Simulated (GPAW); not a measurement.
Two runs on Diamond (Fd-3m, 2 atoms a cell).

```xyz
2
Lattice="0.0000 1.7834 1.7834 1.7834 0.0000 1.7834 1.7834 1.7834 0.0000" Properties=species:S:1:pos:R:3 pbc="T T T"
C     0.0000    0.0000    0.0000
C     0.8917    0.8917    0.8917
```

The cell and positions come from the Crystallography Open Database and are kept as given unless a step says otherwise.

The first (GPAW, G0W0 on LDA, PAW, 8×8×8 mesh, 78 bands, screening to 210 eV, Godby-Needs plasmon pole) moved the gap on the mesh from 4.10 eV to 5.41 eV.

**Question.** What gap does the second give (GPAW, one-shot HSE06 on LDA, PAW, 8×8×8 mesh, static)?

5.30 eV, that is −0.11 eV from the first. A hybrid holds a fixed share of exchange, and no screening is computed.

Measured cost of this study's runs, whether or not they are used above (GPAW, C, 2 atoms, cutoff 600 eV), all on 8 MPI ranks of Intel Xeon 6975P-C (Granite Rapids), shared host:

| run | level | k-mesh | bands | screening cutoff | frequencies | wall time |
| --- | --- | --- | --- | --- | --- | --- |
| SCF | LDA | 12×12×12 | – | – | – | 2.8 s |
| states at fixed density | LDA | 8×8×8 | 178 | – | – | 2.8 s |
| G0W0 | LDA | 8×8×8 | 78 | 210 eV | plasmon pole | 24 s |
| hybrid levels | HSE06 on LDA | 8×8×8 | – | – | – | 2.5 s |

Each time is that of one step. Some steps read the files of earlier runs, which need not all be listed here.

[Paths, hosts, dates, memory and timing lines, banners, echoed tables and standing remarks are left out of the program output.]

[Logs are printed without paths, hosts, clocks, repeated set-up lines and the standing remarks that a program may print on its own settings, such as how far it seeks lower states.]

[Runs of the session that timed out or met a known fault of the program may be left out.]

[Hosts, paths, dates, database ids (printed as entryN), source tags and the programs' standing remarks are cut or masked in the printed files.]
